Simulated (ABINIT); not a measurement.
Two runs on CdS (Hawleyite).

```
Cd S
1.0
     0.00000    2.91650    2.91650
     2.91650    0.00000    2.91650
     2.91650    2.91650    0.00000
Cd S
1 1
Direct
  0.00000 0.00000 0.00000
  0.25000 0.25000 0.25000
```

The cell and positions come from the Crystallography Open Database and are kept as given unless a step says otherwise.

The first (ABINIT, G0W0 on PBE, norm-conserving files, 4×4×4 mesh, 93 bands, screening to 136.1 eV, Godby-Needs plasmon pole) moved the gap on the mesh from 1.14 eV to 2.05 eV.

**Question.** What gap does the second give (ABINIT, QSGW on PBE, norm-conserving files, 4×4×4 mesh, 93 bands, screening to 136.1 eV, Godby-Needs plasmon pole, carried to self-consistency)?

2.57 eV, that is +0.51 eV from the first. Updating levels and orbitals weakens the screening, and without vertex terms the gap overshoots.

The 4×4×4 mesh is coarse for this cell, which bears on the long-range parts of exchange and screening.

In the updated screening the q = 0 part is built from Kohn-Sham bands under a rigid shift, the other q from the quasiparticle levels.

Wall times in the study that this comes from, which may hold more runs than are used here (ABINIT, PBE, CdS, 2 atoms, cutoff 47 Ha), all on 4 MPI ranks of Intel Xeon 6975P-C (Granite Rapids), shared host:

| run | k-mesh | bands | screening cutoff | frequencies | runs | wall time |
| --- | --- | --- | --- | --- | --- | --- |
| SCF | 6×6×6 | – | – | – | 1 | 13 s |
| states at fixed density | 4×4×4 | 101 | – | – | 1 | 26 s |
| screening | 4×4×4 | 93 | 5 Ha | plasmon pole | 1 | 19 s |
| G0W0 self-energy | 4×4×4 | 93 | 5 Ha | plasmon pole | 1 | 3.8 s |
| QSGW self-energy, one cycle | 4×4×4 | 93 | 5 Ha | plasmon pole | 5 | 2.6 to 2.7 min each |
| screening, one cycle | 4×4×4 | 93 | 5 Ha | plasmon pole | 8 | 4.3 to 16 s each |

Each time is that of one step. Some steps read the files of earlier runs, which need not all be listed here.

[Paths, hosts, dates, memory and timing lines, banners, echoed tables and standing remarks are left out of the program output.]

[Logs are printed without paths, hosts, clocks, repeated set-up lines and the standing remarks that a program may print on its own settings, such as how far it seeks lower states.]

[Runs of the session that timed out or met a known fault of the program may be left out.]

[Hosts, paths, dates, database ids (printed as entryN), source tags and the programs' standing remarks are cut or masked in the printed files.]

[G0W0 gaps are taken among the corrected bands and points alone; a level outside them can change the order at an edge.]

[Where the unnamed code stands beside ABINIT at settings called matched, ABINIT's density can come from a denser mesh and the files from another edition; pairs whose starting gaps differed by over 0.03 eV were left out, so agreement reads better than it is.]
